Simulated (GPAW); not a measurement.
## BiTeI (P3m1): G0W0 with GPAW, start to end

How does a plane-wave GW calculation on BiTeI (P3m1) run from the first input to the gap?

Program: GPAW 26.7.0. Level of theory: LDA and many-body steps on it, plane waves. Results are calculated unless marked as measured.

**The experiments to reproduce.**

- Gap 0.38 eV: onset of interband transitions in optical conductivity (n-type crystal, Fermi level in conduction band); infrared reflectance, Kramers-Kronig; bulk crystal (single crystal, n-type about 5e19 cm-3) (“Temperature dependent infrared spectroscopy of the Rashba spin-splitting semiconductor BiTeI”, 2012, arxiv:1209.1656).

Most raw output is cut from this account.

## Step 1: The starting structure

It takes space group P3m1 (No. 156, trigonal). Conventional cell: a = 4.339 Å, b = 4.339 Å, c = 6.854 Å, α = 90.00°, β = 90.00°, γ = 120.00°. Bi has 3 Te at 2.98 Å and 3 I at 3.20 Å nearest. Te has 3 Bi at 2.98 Å nearest. Nearest to I lie 3 Bi at 3.20 Å. Farther neighbours and most contacts between anions are not listed.

As a file:

```cif
data_structure
_symmetry_space_group_name_H-M 'P3m1'
_symmetry_Int_Tables_number 156
_cell_length_a 4.3391
_cell_length_b 4.3391
_cell_length_c 6.8540
_cell_angle_alpha 90.000
_cell_angle_beta 90.000
_cell_angle_gamma 120.000
_cell_volume 111.76
loop_
_atom_site_label
_atom_site_type_symbol
_atom_site_symmetry_multiplicity
_atom_site_Wyckoff_symbol
_atom_site_fract_x
_atom_site_fract_y
_atom_site_fract_z
_atom_site_occupancy
Bi1 Bi 1 a 0.00000 0.00000 0.92134 1
Te1 Te 1 c 0.66667 0.33333 0.68688 1
I1 I 1 b 0.33333 0.66667 0.21109 1
```

The lattice is a measured one from papers, the positions are the Materials Project's; both are kept fixed. Spin-orbit coupling is left out unless a step names it.

## Step 2: Ground state

This step: GPAW 26.7.0; DFT, LDA, plane waves, PAW.

The ground-state density comes first.

run.py reads:

```python
import json
import numpy as np
from gpaw.mpi import world
from ase import Atoms
from gpaw import GPAW, PW, FermiDirac

atoms = Atoms(['Bi', 'Te', 'I'],
    cell=[[4.3391000984, -0.0000000228, 0.0000000000],
      [-2.1695500294, 3.7577709262, 0.0000000000],
      [0.0000000000, 0.0000000000, 6.8540000000]],
    scaled_positions=[[0.0000000000, 0.0000000000, 0.9213350900],
      [0.6666666667, 0.3333333333, 0.6868790400],
      [0.3333333333, 0.6666666667, 0.2110858600]],
    pbc=(True, True, True))
calc = GPAW(mode=PW(450),
    xc='LDA',
    kpts={'size': (6, 6, 4), 'gamma': True},
    occupations=FermiDirac(0.001),
    nbands=-7,
    convergence={'density': 1e-6, 'bands': -3},
    maxiter=100,
    txt='gs.txt')
atoms.calc = calc
res = {'energy': atoms.get_potential_energy()}
kpts = calc.get_ibz_k_points()
res['kpts'] = kpts
res['eigenvalues'] = [calc.get_eigenvalues(kpt=k) for k in range(len(kpts))]
res['n_electrons'] = calc.get_number_of_electrons()
calc.write('gs.gpw')

if world.rank == 0:
    with open('result.json', 'w') as f:
        json.dump(res, f, default=lambda x: x.tolist())
```

Run with:

```console
mpirun -n 8 gpaw python run.py
```

It took 5.5 s on 8 MPI ranks of Arm Neoverse V2, shared host; peak memory 1.4 GiB; 43 s of CPU time.

Numbers from this step:

```
total energy               : -12.21 eV
gap                        : 1.111 eV
k of the valence top       : 0.1667, 0, 0.25
k of the conduction bottom : 0, 0, 0.5
least direct gap           : 1.197 eV
```

The gap is indirect, with the least direct gap 0.09 eV higher.

## Step 3: Bands along the symmetry lines

The cheap functional maps the bands first; the places of the edges decide which points the dearer methods must see.

run.py reads:

```python
import json
import numpy as np
from gpaw.mpi import world
from gpaw import GPAW

path = [[0.000000, 0.000000, 0.000000],
    [0.062500, 0.000000, 0.000000],
    [0.125000, 0.000000, 0.000000],
    [0.187500, 0.000000, 0.000000],
    [0.250000, 0.000000, 0.000000],
    [0.312500, 0.000000, 0.000000],
    [0.375000, 0.000000, 0.000000],
    [0.437500, 0.000000, 0.000000],
    [0.500000, 0.000000, 0.000000],
    [0.479167, 0.041667, 0.000000],
    [0.458333, 0.083333, 0.000000],
    [0.437500, 0.125000, 0.000000],
    [0.416667, 0.166667, 0.000000],
    [0.395833, 0.208333, 0.000000],
    [0.375000, 0.250000, 0.000000],
    [0.354167, 0.291667, 0.000000],
    [0.333333, 0.333333, 0.000000],
    [0.291667, 0.291667, 0.000000],
    [0.250000, 0.250000, 0.000000],
    [0.208333, 0.208333, 0.000000],
    [0.166667, 0.166667, 0.000000],
    [0.125000, 0.125000, 0.000000],
    [0.083333, 0.083333, 0.000000],
    [0.041667, 0.041667, 0.000000],
    [0.000000, 0.000000, 0.000000],
    [0.000000, 0.000000, 0.062500],
    [0.000000, 0.000000, 0.125000],
    [0.000000, 0.000000, 0.187500],
    [0.000000, 0.000000, 0.250000],
    [0.000000, 0.000000, 0.312500],
    [0.000000, 0.000000, 0.375000],
    [0.000000, 0.000000, 0.437500],
    [0.000000, 0.000000, 0.500000],
    [0.062500, 0.000000, 0.500000],
    [0.125000, 0.000000, 0.500000],
    [0.187500, 0.000000, 0.500000],
    [0.250000, 0.000000, 0.500000],
    [0.312500, 0.000000, 0.500000],
    [0.375000, 0.000000, 0.500000],
    [0.437500, 0.000000, 0.500000],
    [0.500000, 0.000000, 0.500000],
    [0.479167, 0.041667, 0.500000],
    [0.458333, 0.083333, 0.500000],
    [0.437500, 0.125000, 0.500000],
    [0.416667, 0.166667, 0.500000],
    [0.395833, 0.208333, 0.500000],
    [0.375000, 0.250000, 0.500000],
    [0.354167, 0.291667, 0.500000],
    [0.333333, 0.333333, 0.500000],
    [0.291667, 0.291667, 0.500000],
    [0.250000, 0.250000, 0.500000],
    [0.208333, 0.208333, 0.500000],
    [0.166667, 0.166667, 0.500000],
    [0.125000, 0.125000, 0.500000],
    [0.083333, 0.083333, 0.500000],
    [0.041667, 0.041667, 0.500000],
    [0.000000, 0.000000, 0.500000],
    [0.500000, 0.000000, 0.500000],
    [0.500000, 0.000000, 0.437500],
    [0.500000, 0.000000, 0.375000],
    [0.500000, 0.000000, 0.312500],
    [0.500000, 0.000000, 0.250000],
    [0.500000, 0.000000, 0.187500],
    [0.500000, 0.000000, 0.125000],
    [0.500000, 0.000000, 0.062500],
    [0.500000, 0.000000, 0.000000],
    [0.333333, 0.333333, 0.500000],
    [0.333333, 0.333333, 0.437500],
    [0.333333, 0.333333, 0.375000],
    [0.333333, 0.333333, 0.312500],
    [0.333333, 0.333333, 0.250000],
    [0.333333, 0.333333, 0.187500],
    [0.333333, 0.333333, 0.125000],
    [0.333333, 0.333333, 0.062500],
    [0.333333, 0.333333, 0.000000]]
calc = GPAW('gs.gpw').fixed_density(kpts=path,
    symmetry='off',
    nbands=24,
    convergence={'bands': 20},
    txt='bands.txt')
res = {}
kpts = calc.get_ibz_k_points()
res['kpts'] = kpts
res['eigenvalues'] = [calc.get_eigenvalues(kpt=k) for k in range(len(kpts))]
res['n_electrons'] = calc.get_number_of_electrons()

if world.rank == 0:
    with open('result.json', 'w') as f:
        json.dump(res, f, default=lambda x: x.tolist())
```

Run with:

```console
mpirun -n 8 gpaw python run.py
```

Wall time 9.1 s (8 MPI ranks); peak memory 1.5 GiB.

This step gave:

* gap: 1.081 eV
* k of the valence top: 0.0417, 0.0417, 0.5
* k of the conduction bottom: 0, 0, 0.5
* least direct gap: 1.197 eV

The gap is 1.081 eV, −0.030 eV from the run before at this level.

Electronic bands along the path, in eV, zero at the top of the highest filled band:

```
    point  band 11  band 12  band 13  band 14  band 15  band 16  band 17  band 18
        Γ    -1.48    -0.89    -0.89    -0.60     1.36     2.15     2.15     5.93
  halfway    -2.38    -0.95    -0.76    -0.30     1.73     2.67     3.04     5.03
        M    -2.91    -2.10    -0.89    -0.53     1.69     2.87     4.23     4.40
  halfway    -3.01    -1.94    -1.67    -0.70     2.74     3.22     4.28     4.92
        K    -3.24    -2.07    -1.86    -1.11     3.70     4.00     4.04     5.85
  halfway    -2.01    -1.62    -0.79    -0.38     2.42     2.77     2.97     5.36
        Γ    -1.48    -0.89    -0.89    -0.60     1.36     2.15     2.15     5.93
  halfway    -1.52    -0.81    -0.81    -0.34     1.23     2.03     2.03     5.95
        A    -1.55    -0.73    -0.73    -0.12     1.08     1.91     1.91     5.72
  halfway    -2.25    -1.68    -1.04    -0.66     2.26     2.90     3.38     5.17
        L    -2.58    -1.63    -1.28    -1.00     2.48     2.64     3.49     4.88
  halfway    -2.96    -1.19    -0.90    -0.75     2.61     2.84     3.07     5.45
        H    -3.70    -1.03    -0.75    -0.32     2.32     2.76     3.23     6.54
  halfway    -2.34    -1.51    -1.35    -0.19     2.09     3.23     3.39     5.22
        A    -1.55    -0.73    -0.73    -0.12     1.08     1.91     1.91     5.72
jump to L    -2.58    -1.63    -1.28    -1.00     2.48     2.64     3.49     4.88
  halfway    -2.83    -1.58    -1.08    -1.03     2.10     3.18     3.45     4.63
        M    -2.91    -2.10    -0.89    -0.53     1.69     2.87     4.23     4.40
jump to H    -3.70    -1.03    -0.75    -0.32     2.32     2.76     3.23     6.54
  halfway    -3.54    -1.56    -1.29    -0.72     3.01     3.39     3.65     6.11
        K    -3.24    -2.07    -1.86    -1.11     3.70     4.00     4.04     5.85
```

## Step 4: Empty states on the mesh, 3×3×4 mesh, 727 bands

The sums over transitions need many empty states on a uniform mesh; this step solves for them.

run.py reads:

```python
import json
import numpy as np
from gpaw.mpi import world
from gpaw import GPAW

calc = GPAW('gs.gpw').fixed_density(kpts={'size': (3, 3, 4), 'gamma': True},
    parallel={'domain': 1, 'band': 1},
    txt='nscf.txt')
calc.diagonalize_full_hamiltonian(nbands=727)
calc.write('full.gpw', mode='all')
res = {}
kpts = calc.get_ibz_k_points()
res['kpts'] = kpts
res['eigenvalues'] = [calc.get_eigenvalues(kpt=k) for k in range(len(kpts))]
res['n_electrons'] = calc.get_number_of_electrons()

if world.rank == 0:
    with open('result.json', 'w') as f:
        json.dump(res, f, default=lambda x: x.tolist())
```

Run with:

```console
mpirun -n 8 gpaw python run.py
```

Elapsed: 31 s, on 8 MPI ranks; peak memory 4.5 GiB; 4.2 min of CPU time.

Numbers from this step:

```
gap                                                           : 1.197 eV
k of the valence top                                          : 0, 0, 0.5
k of the conduction bottom                                    : 0, 0, 0.5
least direct gap                                              : 1.197 eV
k points computed                                             : 10
lowest point of the top converged band, above the valence top : 187.9096 eV
```

On this mesh the gap is 1.197 eV. The earlier step found 1.111 eV, so this mesh misses an edge.

## Step 5: Screening and self-energy, 3×3×4 mesh, 333 bands, screening to 120 eV

Now the one-shot GW correction: screening in the RPA, then the self-energy of the levels asked for.

This step: G0W0 on LDA, plane waves, PAW.

run.py reads:

```python
import json
import numpy as np
from gpaw.mpi import world
from gpaw.response.g0w0 import G0W0

gw = G0W0('full.gpw',
    filename='gw',
    kpts=[0, 2],
    bands=(12, 16),
    ecut=120,
    nbands=333,
    integrate_gamma='WS',
    ppa=True)
gw.calculate()
res = {mode: {k: v for k, v in r.items() if k != 'sigma_eskwn'}
       for mode, r in gw.all_results.items()}

if world.rank == 0:
    with open('result.json', 'w') as f:
        json.dump(res, f, default=lambda x: x.tolist())
```

Run with:

```console
mpirun -n 8 gpaw python run.py
```

Run time: 1.7 min. Hardware: 8 MPI ranks; peak memory 4.3 GiB.

Numbers from this step:

```
G0W0 gap on the points computed              : 1.711 eV
least direct G0W0 gap on the computed points : 1.711 eV
Z at the valence top                         : 0.7857
Z at the conduction bottom                   : 0.7962
starting gap on the mesh                     : 1.197 eV
k of the valence top                         : 0, 0, 0.5
k of the conduction bottom                   : 0, 0, 0.5
```

The gap on the mesh goes from 1.20 eV to 1.71 eV, a correction of +0.51 eV. The start differs from the 1.11 eV found before because the two sample other k points.

Limits: finite bands, cutoff and mesh; no spin-orbit coupling; coarse k mesh. v1 is the top filled band, c1 the lowest empty one. The levels before and after the correction (eV, zero at the valence-band top of each column):

```
           conduction bottom  valence top
Kohn-Sham               1.20         0.00
     G0W0               1.71         0.00
```

```
                  level  energy (eV)
Kohn-Sham  (0 0 0.5) v2       -0.612
Kohn-Sham  (0 0 0.5) v1        0.000
Kohn-Sham  (0 0 0.5) c1        1.197
Kohn-Sham  (0 0 0.5) c2        2.023
     G0W0  (0 0 0.5) v2       -0.869
     G0W0  (0 0 0.5) v1        0.000
     G0W0  (0 0 0.5) c1        1.711
     G0W0  (0 0 0.5) c2        2.495
```

## Step 6: Where the time went

Times are wall times on 8 MPI ranks of Arm Neoverse V2, shared host, good to a factor of about two.

```
                          step     time  share  memory (GiB)
                  ground state    5.5 s    4 %           1.4
bands along the symmetry lines    9.1 s    6 %           1.5
      empty states on the mesh     31 s   21 %           4.5
     screening and self-energy  1.7 min   69 %           4.3
```

## Step 7: Results

| Property | Result |
| --- | --- |
| LDA gap | 1.08 eV, indirect |
| G0W0 gap on the mesh | 1.71 eV |
| G0W0 gap over the zone (rigid shift) | 1.60 eV |
| GW settings | 3×3×4 mesh, 333 bands, screening to 120 eV, Godby-Needs plasmon pole |
| known limits | not at the basis limit; no spin-orbit coupling; coarse k mesh |

What this shows: G0W0 moves the gap on the mesh from 1.20 eV to 1.71 eV (+0.51 eV), with Z of 0.79 and 0.80 at the edges. The mesh misses the band edges by 0.12 eV in all; a rigid shift gives 1.60 eV for the zone. Only 2 of the mesh's irreducible points were corrected, so a valley elsewhere could overtake. The dearest step here is «screening and self-energy». Against experiment, by G0W0@LDA: the gap of 1.60 eV lies +1.22 eV from the measured 0.38 eV (optical, 2012). An exciton line or allowed optical edge lies below the quasiparticle gap by the binding energy; a forbidden edge can push the onset above it. The calculation has static nuclei and no excitons; a measured gap holds zero-point and thermal motion, which mostly lowers it. A miss this large is more than these effects usually give: tightly bound excitons can cover part of it, absorption edges can read low, one-shot GW can overshoot, and the runs shown don't tell these apart. Bands and cutoff are finite, so the gap is not at the basis limit. The miss can reach some tenths of an eV and take either sign; the mesh is an error of its own. These stock PAW sets were not made for GW; the filled d or f shell of I and Te lies in the frozen core, which bears on start and correction. In the G0W0 run levels were corrected at 2 k points alone, so a gap called «on the mesh» is the least over those, and an edge elsewhere would be missed. A denser mesh or path gives a starting gap of 1.08 eV: the GW mesh misses a band edge, so its gaps are not the fundamental one. The 3×3×4 mesh is coarse for this cell, which bears on the long-range parts of exchange and screening. Where an edge is built on 6p states of lead, bismuth or thallium, scalar-relativistic gaps usually stand too wide, by a few tenths to over one eV. The many-body steps are scalar-relativistic: spin-orbit coupling is not in them.

[Paths, hosts, dates, memory and timing lines, banners, echoed tables and standing remarks are left out of the program output.]

[Logs are printed without paths, hosts, clocks, repeated set-up lines and the standing remarks that a program may print on its own settings, such as how far it seeks lower states.]

[Runs of the session that timed out or met a known fault of the program may be left out.]

[Hosts, paths, dates, database ids (printed as entryN), source tags and the programs' standing remarks are cut or masked in the printed files.]
